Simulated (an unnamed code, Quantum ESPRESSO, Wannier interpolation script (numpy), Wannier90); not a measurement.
**W: cost and accuracy of the Hall conductivities**

Cheaper and tighter settings are run for W. Which results move, and what do they cost?

Method: PBE, plane waves, spinors with spin–orbit coupling; Wannier interpolation on the unnamed code's states.

**1. The structure**

Symmetry: Im-3m, No. 229, cubic system. The conventional cell has a = 3.165 Å, b = 3.165 Å, c = 3.165 Å, α = 90.00°, β = 90.00°, γ = 90.00°. Nearest to W lie 8 W at 2.74 Å.

Coordinates:

```cif
data_structure
_symmetry_space_group_name_H-M 'Im-3m'
_symmetry_Int_Tables_number 229
_cell_length_a 3.1647
_cell_length_b 3.1647
_cell_length_c 3.1647
_cell_angle_alpha 90.000
_cell_angle_beta 90.000
_cell_angle_gamma 90.000
_cell_volume 31.70
loop_
_atom_site_label
_atom_site_type_symbol
_atom_site_symmetry_multiplicity
_atom_site_Wyckoff_symbol
_atom_site_fract_x
_atom_site_fract_y
_atom_site_fract_z
_atom_site_occupancy
W1 W 2 a 0.00000 0.00000 0.00000 1
```

The cell is taken from the Crystallography Open Database. 

**2. SCF on spinors, the unnamed code**

A spin Hall current needs spin–orbit coupling here, so the states are spinors from the start. The run fixes the density and the energy scale for the windows of the Wannier step. A path through the zone is solved too, as a test for the model.

Input file input.yaml:

```yaml
crystal:
  lattice:
    - [-1.582345, 1.582345, 1.582345]
    - [1.582345, -1.582345, 1.582345]
    - [1.582345, 1.582345, -1.582345]
  atoms:
    - { symbol: W, position: [0.0, 0.0, 0.0] }
kpoints:
  mp_grid: { grid: [8, 8, 8] }
  band_path:
    path:
      - [0.0, 0.0, 0.0]
      - [0.5, -0.5, 0.5]
      - [0.0, 0.0, 0.5]
      - [0.0, 0.0, 0.0]
      - [0.25, 0.25, 0.25]
      - [0.5, -0.5, 0.5]
    npoints: 15
scf:
  occupations: { method: fermi_dirac, width: 0.05 }
  n_extra_bands: 14
  max_iter: 120
hamiltonian:
  xc: pbe
  pseudopotentials: { kind: nc_fr }
magnetization:
  noncollinear: true
  spin_orbit: true
basis:
  ecutwfc: 700.0
output:
  write_bands: true
  eigenvalues: true
checkpoint:
  write: ck
```

Run with:

```sh
$ dft run input.yaml --threads 4 --pin off --max-ram 8192MiB --backend cpu --events-out ev --progress --plain --runs-dir out
```

Numbers of over 12 decimals in the logs are rounded to 6 here.

The program printed:

```text
Warning: basis.ecutwfc = 700 eV is below the records' recommended 1006.821291 eV, and the density's cutoff is lower with it unless basis.ecutrho_ratio is high enough to keep the records' density cutoff: compare with a run at a higher cutoff
scf.n_extra_bands = 14 over 14 filled bands (N_el = 14.0): the run solves 28 bands
Engine: dft, aarch64-unknown-linux-gnu
Pseudopotentials: kind: nc_fr
[...]
k-point 0: bands = [... 10 lower, 21.1488, 21.1488, 21.1488, 21.1488, 21.6591, 21.6591, 24.8939, 24.8939, ... 10 higher]
  k-point 1: bands = [... 10 lower, 20.8411, 20.8411, 21.1366, 21.1366, 22.1287, 22.1287, 24.3443, 24.3443, ... 10 higher]
  k-point 2: bands = [... 10 lower, 19.9992, 19.9992, 20.6687, 20.6687, 24.0648, 24.0648, 24.2573, 24.2573, ... 10 higher]
  k-point 28: bands = [... 10 lower, 16.7217, 16.7217, 27.5315, 27.5315, 27.5315, 27.5315, 28.2563, 28.2563, ... 10 higher]
[key lines of the parts left out:]
SCF converged after 6 iterations
Magnetization: |M| = 0.0000 μB,  M = (+0.0000, +0.0000, +0.0000) μB
Free energy (F): -2068.061617 eV
Fermi energy:    22.440066 eV
```

Wall time 4.9 s (4 threads of Arm Neoverse N1, shared host); peak memory 0.34 GiB.

This step gave:

```yaml
fermi_energy: 22.44 eV
```

The run, held to time reversal, converged; its Fermi energy lies at 22.44 eV on this program's zero.

The cutoff lies under the one recommended for these potentials, to save time; total energies need not be converged at it.

**3. The Wannier set**

The dense sums are done on a tight-binding model made from this coarse mesh. The frozen window covers the Fermi energy, where the model has to be best; the outer window reaches high to give the trial orbitals states to project on.

Trial orbitals: W 6s, W 6p and W 5d (18 spinor functions). The windows are counted from the Fermi energy of the run before: outer to 39.4 eV above it, frozen to 2.0 eV.

input.yaml, the sections that differ from step 2:

```yaml
kpoints:
  mp_grid: { grid: [8, 8, 8] }
checkpoint:
  read: ck
  post_process_only: true
output:
  wannier:
    kmesh: [5, 5, 5]
    projections:
      - { species: W, l: s, shell: 6 }
      - { species: W, l: p, shell: 6 }
      - { species: W, l: d, shell: 5 }
    seedname: w
    disentanglement: { window: [12.78, 61.87], frozen_window: [12.78, 24.44] }
# crystal, scf, hamiltonian, magnetization, basis: as in step 2
```

The program printed:

```text
[...]
W: the file doesn't list 6p, so it is added from the neutral free atom
[...]
Crystal: 1 atoms, lattice volume = 15.848 Å³
Basis set: ecut = 700 eV, 675 PW (Γ)
Bands: 28, of which v1, the nominal top of the filled ones, is band 14 counted from 1 (13 counted from 0)
Symmetry: 48 space group operations + 48 with time reversal
[...]
k-points: 29 of 512
[...]
--- Band table (eV; the first three rows and the last of 29) ---
  k-point 0: bands = [... 10 lower, 21.1488, 21.1488, 21.1488, 21.1488, 21.6591, 21.6591, 24.8939, 24.8939, ... 10 higher]
  k-point 1: bands = [... 10 lower, 20.8411, 20.8411, 21.1366, 21.1366, 22.1287, 22.1287, 24.3443, 24.3443, ... 10 higher]
  k-point 2: bands = [... 10 lower, 19.9992, 19.9992, 20.6687, 20.6687, 24.0648, 24.0648, 24.2573, 24.2573, ... 10 higher]
  k-point 28: bands = [... 10 lower, 16.7217, 16.7217, 27.5315, 27.5315, 27.5315, 27.5315, 28.2563, 28.2563, ... 10 higher]
[key lines of the parts left out:]
Magnetization: |M| = 0.0000 μB,  M = (+0.0000, +0.0000, +0.0000) μB
Free energy (F): -2068.061617 eV
Fermi energy:    22.440066 eV
```

Elapsed: 13 s, on 4 threads; peak memory 0.51 GiB; 42 s of CPU time.

The run warns that some states missed the solver's threshold; the test on the path below shows whether that reached the model.

The run wrote the overlaps, projections and energies for the next step.

**4. Interpolation on dense meshes**

Now the model is summed over the zone. Several meshes show the convergence; the finer ones use the symmetry of the state to skip equivalent points.

A script picks the subspace from the projections, lowers the spread by a short descent, and takes spin and orbital operators from the orthonormalised projections. Pairs of states closer than 0.02 eV are damped in the spin and orbital sums (the key broadening serves the optics alone). Meshes are rounded to multiples of the Wannier mesh, and the results are averaged over the point group, which imposes its zeros and equalities. The tops of the windows are set anew from the energies on the Wannier mesh. The key l_leaves_out drops the listed p shells from the orbital operator. 

Input file berry.in:

```
seed = w
model = projections
fermi_energy = 22.44007
temperature = 300
threads = 4
electrons = 6
meshes = 45 45 45  95 95 95  140 140 140
reduce_mesh = true
outer_window = 12.78 58.25
frozen_window = 12.78 24.44
subspace_iterations = 15
spread_steps = 150
start = atomic
l_leaves_out = 2  # p shells of the metals
broadening = 0.05
bands_file = bands.tsv
path = 0 0 0  0.5 -0.5 0.5  0 -0 0.5  0 0 0  0.25 0.25 0.25  0.5 -0.5 0.5
check_window = 1.5
```

Run with:

```sh
$ python berry.py berry.in
```

The program printed:

```text
Wannier interpolation of Berry-phase quantities

 bands 44, functions 18, k-points 125 (5 5 5), neighbours 12
 states in the outer window: 28 to 34; frozen: 4 to 10
 subspace: Omega_I = 17.0961 A^2 after 15 iterations; least singular value of the projections 3.27e-02; spread descent 27 steps; share on the trial orbitals 0.9891
 total spread 27.7720 A^2
   n      centre (A)                     spread (A^2)
   1    0.0000    0.0000    0.0000     1.7616
   2    0.0000    0.0000    0.0000     1.7616
   3    0.0000    0.0000    0.0000     2.3036
   4    0.0000    0.0000    0.0000     2.3036
   5    0.0000    0.0000    0.0000     2.3036
   6    0.0000    0.0000    0.0000     2.3036
[...]
sums are averaged over 96 operations of the point group (48 with time reversal)
 Fermi level of the model for 6 electrons at 300 K: 22.6210 eV (+181 meV from the typed one)

 bands on the path within 1.5 eV of the Fermi level: miss against the run's own, r.m.s. 46.7 meV, largest 171 meV (302 levels)
 model ready after 11 s

 anomalous Hall conductivity at the Fermi level (S/cm)
   mesh            T = 0: yz          zx          xy    |  T: yz          zx          xy       seconds   points summed
   45   45   45          0.0         0.0         0.0  |         0.0         0.0         0.0      25.0     91125
   95   95   95          0.0         0.0         0.0  |         0.0         0.0         0.0       7.9     27500
  140  140  140          0.0         0.0         0.0  |         0.0         0.0         0.0      21.3     78000
 mesh 45 45 45: spin Hall z:xy x:yz y:zx    -781.7    -781.7    -781.7; orbital    4510.2    4510.2    4510.2; Nernst   0.000   0.000   0.000
 mesh 95 95 95: spin Hall z:xy x:yz y:zx    -781.0    -781.0    -781.0; orbital    4509.5    4509.5    4509.5; Nernst   0.000   0.000   0.000
 mesh 140 140 140: spin Hall z:xy x:yz y:zx    -781.2    -781.2    -781.2; orbital    4509.9    4509.9    4509.9; Nernst   0.000   0.000   0.000
 largest part removed by the averaging on the shifted mesh 45 45 45 (noise of model and mesh): ahc 0, shc 2, ohc 14

 at the Fermi level, T = 300 K: states below 6.000, density of states 0.391 /eV a cell
[...]
plasma energies xx yy zz (eV):    7.002    7.002    7.002
[...]
spin Hall conductivity ((hbar/e) S/cm); rows current, columns field
   x         0.0        0.0        0.0
             0.0        0.0     -781.2
             0.0      781.2        0.0
   y         0.0        0.0      781.2
             0.0        0.0        0.0
          -781.2        0.0        0.0
   z         0.0     -781.2        0.0
           781.2        0.0        0.0
             0.0        0.0        0.0
 orbital (atom-centred) Hall conductivity ((hbar/e) S/cm); rows current, columns field
   x         0.0        0.0        0.0
             0.0        0.0     4509.9
             0.0    -4509.9        0.0
   y         0.0        0.0    -4509.9
             0.0        0.0        0.0
          4509.9        0.0        0.0
   z         0.0     4509.9        0.0
         -4509.9        0.0        0.0
             0.0        0.0        0.0
[...]
done after 65 s
```

Run time: 65 s. Hardware: 4 threads; peak memory 0.27 GiB.

Counting electrons on the dense mesh moves the Fermi energy by +181 meV from the typed one; the mesh and smearing of the self-consistent run and the miss of the model all enter. All sums of the script use the moved value.

The model follows the run's bands within 1.5 eV of the Fermi energy to 47 meV r.m.s. and 171 meV at worst, inside the 50 and 400 meV that were set as limits.

On the meshes from coarse to fine the spin Hall component z:xy at 300 K reads -782, -781 and -781 (hbar/e) S/cm. The last step changes it by under 1 %, so at the Fermi energy the sum has settled for this model.

T = 300 K, mesh [140, 140, 140]. Table of spin Hall conductivity, z:xy = x:yz = y:zx by shift of the Fermi energy, zero at the neutral filling:

shift of the Fermi energy (eV), spin Hall conductivity, z:xy = x:yz = y:zx ((hbar/e) S/cm) and a bar from the least value:
```
    -1.50       -604 ##################
    -1.35       -790 ###########
    -1.20       -916 #######
    -1.05      -1015 ###
    -0.95      -1069 #
    -0.80      -1091 
    -0.65      -1042 ##
    -0.50       -986 ####
    -0.35       -928 ######
    -0.20       -866 ########
    -0.05       -803 ###########
     0.00       -781 ############
     0.05       -759 ############
     0.20       -686 ###############
     0.35       -598 ##################
     0.50       -524 #####################
     0.65       -466 #######################
     0.80       -421 #########################
     0.95       -386 ##########################
     1.05       -366 ###########################
     1.20       -341 ############################
     1.35       -317 #############################
     1.50       -289 ##############################
```

**5. SCF on spinors, the unnamed code**

The chain is run anew with the cutoff, the self-consistent mesh, the Wannier mesh and the top of the frozen window raised together, so their effects aren't told apart.

input.yaml, the sections that differ from step 3:

```yaml
kpoints:
  mp_grid: { grid: [9, 9, 9] }
  band_path:
    path:
      - [0.0, 0.0, 0.0]
      - [0.5, -0.5, 0.5]
      - [0.0, 0.0, 0.5]
      - [0.0, 0.0, 0.0]
      - [0.25, 0.25, 0.25]
      - [0.5, -0.5, 0.5]
    npoints: 15
basis:
  ecutwfc: 810.0
output:
  write_bands: true
  eigenvalues: true
checkpoint:
  write: ck
# crystal, scf, hamiltonian, magnetization: as in step 3
```

Run with:

```sh
$ dft run input.yaml --threads 4 --pin off --max-ram 8192MiB --backend cpu --events-out ev --progress --plain --runs-dir out
```

The program printed:

```text
[...]
Crystal: 1 atoms, lattice volume = 15.848 Å³
Basis set: ecut = 810 eV, 791 PW (Γ)
Bands: 28, of which v1, the nominal top of the filled ones, is band 14 counted from 1 (13 counted from 0)
Symmetry: 48 space group operations + 48 with time reversal
[...]
k-points: 35 of 729
[...]
k-point 0: bands = [... 10 lower, 21.1436, 21.1436, 21.1436, 21.1436, 21.6538, 21.6538, 24.8912, 24.8912, ... 10 higher]
  k-point 1: bands = [... 10 lower, 20.9061, 20.9061, 21.1667, 21.1667, 21.9890, 21.9890, 24.4191, 24.4191, ... 10 higher]
  k-point 2: bands = [... 10 lower, 20.1933, 20.1933, 20.7357, 20.7357, 23.5589, 23.5589, 24.1550, 24.1550, ... 10 higher]
  k-point 34: bands = [... 10 lower, 16.9561, 16.9561, 26.1366, 26.1366, 26.7867, 26.7867, 27.5952, 27.5952, ... 10 higher]
[key lines of the parts left out:]
SCF converged after 6 iterations
Magnetization: |M| = 0.0000 μB,  M = (+0.0000, +0.0000, +0.0000) μB
Free energy (F): -2068.104388 eV
Fermi energy:    22.662524 eV
```

It took 6.8 s on 4 threads; peak memory 0.37 GiB; 26 s of CPU time.

Numbers from this step:

| Property | Result |
| --- | --- |
| Fermi energy | 22.66 eV |

The run, held to time reversal, converged; its Fermi energy lies at 22.66 eV on this program's zero.

Against the run before, the free energy moves by -43 meV an atom.

**6. The Wannier set**

The Wannier step is made anew for this run.

Trial orbitals: W 6s, W 6p and W 5d (18 spinor functions). The windows are counted from the Fermi energy of the run before: outer to 39.4 eV above it, frozen to 3.0 eV.

input.yaml, the sections that differ from step 5:

```yaml
kpoints:
  mp_grid: { grid: [9, 9, 9] }
checkpoint:
  read: ck
  post_process_only: true
output:
  wannier:
    kmesh: [6, 6, 6]
    projections:
      - { species: W, l: s, shell: 6 }
      - { species: W, l: p, shell: 6 }
      - { species: W, l: d, shell: 5 }
    seedname: w
    disentanglement: { window: [12.78, 62.09], frozen_window: [12.78, 25.66] }
# crystal, scf, hamiltonian, magnetization, basis: as in step 5
```

The program printed:

```text
[...]
W: the file doesn't list 6p, so it is added from the neutral free atom
[...]
Crystal: 1 atoms, lattice volume = 15.848 Å³
Basis set: ecut = 810 eV, 791 PW (Γ)
Bands: 28, of which v1, the nominal top of the filled ones, is band 14 counted from 1 (13 counted from 0)
Symmetry: 48 space group operations + 48 with time reversal
[...]
k-points: 35 of 729
[...]
--- Band table (eV; the first three rows and the last of 35) ---
  k-point 0: bands = [... 10 lower, 21.1436, 21.1436, 21.1436, 21.1436, 21.6538, 21.6538, 24.8912, 24.8912, ... 10 higher]
  k-point 1: bands = [... 10 lower, 20.9061, 20.9061, 21.1667, 21.1667, 21.9890, 21.9890, 24.4191, 24.4191, ... 10 higher]
  k-point 2: bands = [... 10 lower, 20.1933, 20.1933, 20.7357, 20.7357, 23.5589, 23.5589, 24.1550, 24.1550, ... 10 higher]
  k-point 34: bands = [... 10 lower, 16.9561, 16.9561, 26.1366, 26.1366, 26.7867, 26.7867, 27.5952, 27.5952, ... 10 higher]
[key lines of the parts left out:]
Magnetization: |M| = 0.0000 μB,  M = (+0.0000, +0.0000, +0.0000) μB
Free energy (F): -2068.104388 eV
Fermi energy:    22.662524 eV
```

Run time: 24 s. Hardware: 4 threads; peak memory 0.8 GiB.

The run warns that some states missed the solver's threshold; the test on the path below shows whether that reached the model.

The run wrote the overlaps, projections and energies for the next step.

**7. Berry-phase sums**

The script again builds its own model from the overlaps and sums it.

Input file berry.in:

```
seed = w
model = projections
fermi_energy = 22.66252
temperature = 300
threads = 4
electrons = 6
meshes = 42 42 42  96 96 96  138 138 138
reduce_mesh = true
outer_window = 12.78 60.04
frozen_window = 12.78 25.66
subspace_iterations = 15
spread_steps = 150
start = atomic
l_leaves_out = 2  # p shells of the metals
broadening = 0.2
bands_file = bands.tsv
path = 0 0 0  0.5 -0.5 0.5  0 -0 0.5  0 0 0  0.25 0.25 0.25  0.5 -0.5 0.5
check_window = 1.5
```

Run with:

```sh
$ python berry.py berry.in
```

The program printed:

```text
Wannier interpolation of Berry-phase quantities

 bands 44, functions 18, k-points 216 (6 6 6), neighbours 12
 states in the outer window: 28 to 34; frozen: 4 to 12
 subspace: Omega_I = 17.5124 A^2 after 15 iterations; least singular value of the projections 3.27e-02; spread descent 45 steps; share on the trial orbitals 0.9868
 total spread 28.5705 A^2
   n      centre (A)                     spread (A^2)
   1   -0.0004   -0.0003   -0.0001     1.8605
   2    0.0007   -0.0002   -0.0001     1.8605
   3    0.0000    0.0000    0.0003     2.3583
   4    0.0000    0.0000    0.0002     2.3583
   5    0.0004    0.0000    0.0000     2.3584
   6   -0.0009    0.0000    0.0000     2.3584
[...]
sums are averaged over 96 operations of the point group (48 with time reversal)
 Fermi level of the model for 6 electrons at 300 K: 22.5849 eV (-78 meV from the typed one)

 bands on the path within 1.5 eV of the Fermi level: miss against the run's own, r.m.s. 11.9 meV, largest 47 meV (308 levels)
 model ready after 19 s

 anomalous Hall conductivity at the Fermi level (S/cm)
   mesh            T = 0: yz          zx          xy    |  T: yz          zx          xy       seconds   points summed
   42   42   42          0.0         0.0         0.0  |         0.0         0.0         0.0      21.0     74088
   96   96   96          0.0         0.0         0.0  |         0.0         0.0         0.0       9.1     31320
  138  138  138          0.0         0.0         0.0  |         0.0         0.0         0.0      22.2     78624
 mesh 42 42 42: spin Hall z:xy x:yz y:zx    -810.2    -810.2    -810.2; orbital    4519.6    4519.6    4519.6; Nernst   0.000   0.000   0.000
 mesh 96 96 96: spin Hall z:xy x:yz y:zx    -811.7    -811.7    -811.7; orbital    4517.9    4517.9    4517.9; Nernst   0.000   0.000   0.000
 mesh 138 138 138: spin Hall z:xy x:yz y:zx    -811.1    -811.1    -811.1; orbital    4518.5    4518.5    4518.5; Nernst   0.000   0.000   0.000
 largest part removed by the averaging on the shifted mesh 42 42 42 (noise of model and mesh): ahc 0, shc 2, ohc 17

 at the Fermi level, T = 300 K: states below 6.000, density of states 0.369 /eV a cell
[...]
plasma energies xx yy zz (eV):    6.860    6.860    6.860
[...]
spin Hall conductivity ((hbar/e) S/cm); rows current, columns field
   x         0.0        0.0        0.0
             0.0        0.0     -811.1
             0.0      811.1        0.0
   y         0.0        0.0      811.1
             0.0        0.0        0.0
          -811.1        0.0        0.0
   z         0.0     -811.1        0.0
           811.1        0.0        0.0
             0.0        0.0        0.0
 orbital (atom-centred) Hall conductivity ((hbar/e) S/cm); rows current, columns field
   x         0.0        0.0        0.0
             0.0        0.0     4518.5
             0.0    -4518.5        0.0
   y         0.0        0.0    -4518.5
             0.0        0.0        0.0
          4518.5        0.0        0.0
   z         0.0     4518.5        0.0
         -4518.5        0.0        0.0
             0.0        0.0        0.0
[...]
done after 71 s
```

The job ended after 72 s (4 threads; peak memory 0.42 GiB; 4 min of CPU time).

Counting electrons on the dense mesh moves the Fermi energy by -78 meV from the typed one; the mesh and smearing of the self-consistent run and the miss of the model all enter. All sums of the script use the moved value.

The model follows the run's bands within 1.5 eV of the Fermi energy to 12 meV r.m.s. and 47 meV at worst, inside the 50 and 400 meV that were set as limits.

On the meshes from coarse to fine the spin Hall component z:xy at 300 K reads -810, -812 and -811 (hbar/e) S/cm. The last step changes it by under 1 %, so at the Fermi energy the sum has settled for this model.

[end of part 1 of 2]

[Logs and program files are shortened in this print: banners, set-up blocks, solver, clock and traceback lines can be left out without a mark of their own.]

[Logs are printed without paths, hosts, clocks, repeated set-up lines and the standing remarks that a program may print on its own settings, such as how far it seeks lower states.]

[Hosts, paths, dates, database ids (printed as entryN), source tags and the programs' standing remarks are cut or masked in the printed files.]

[Where a cell is said to come from a database of computed structures, the database is the Materials Project.]

[Lattice constants of own cells that a recipe calls measured were typed without a cited source.]

[This study's Quantum ESPRESSO runs used version 7.5.]
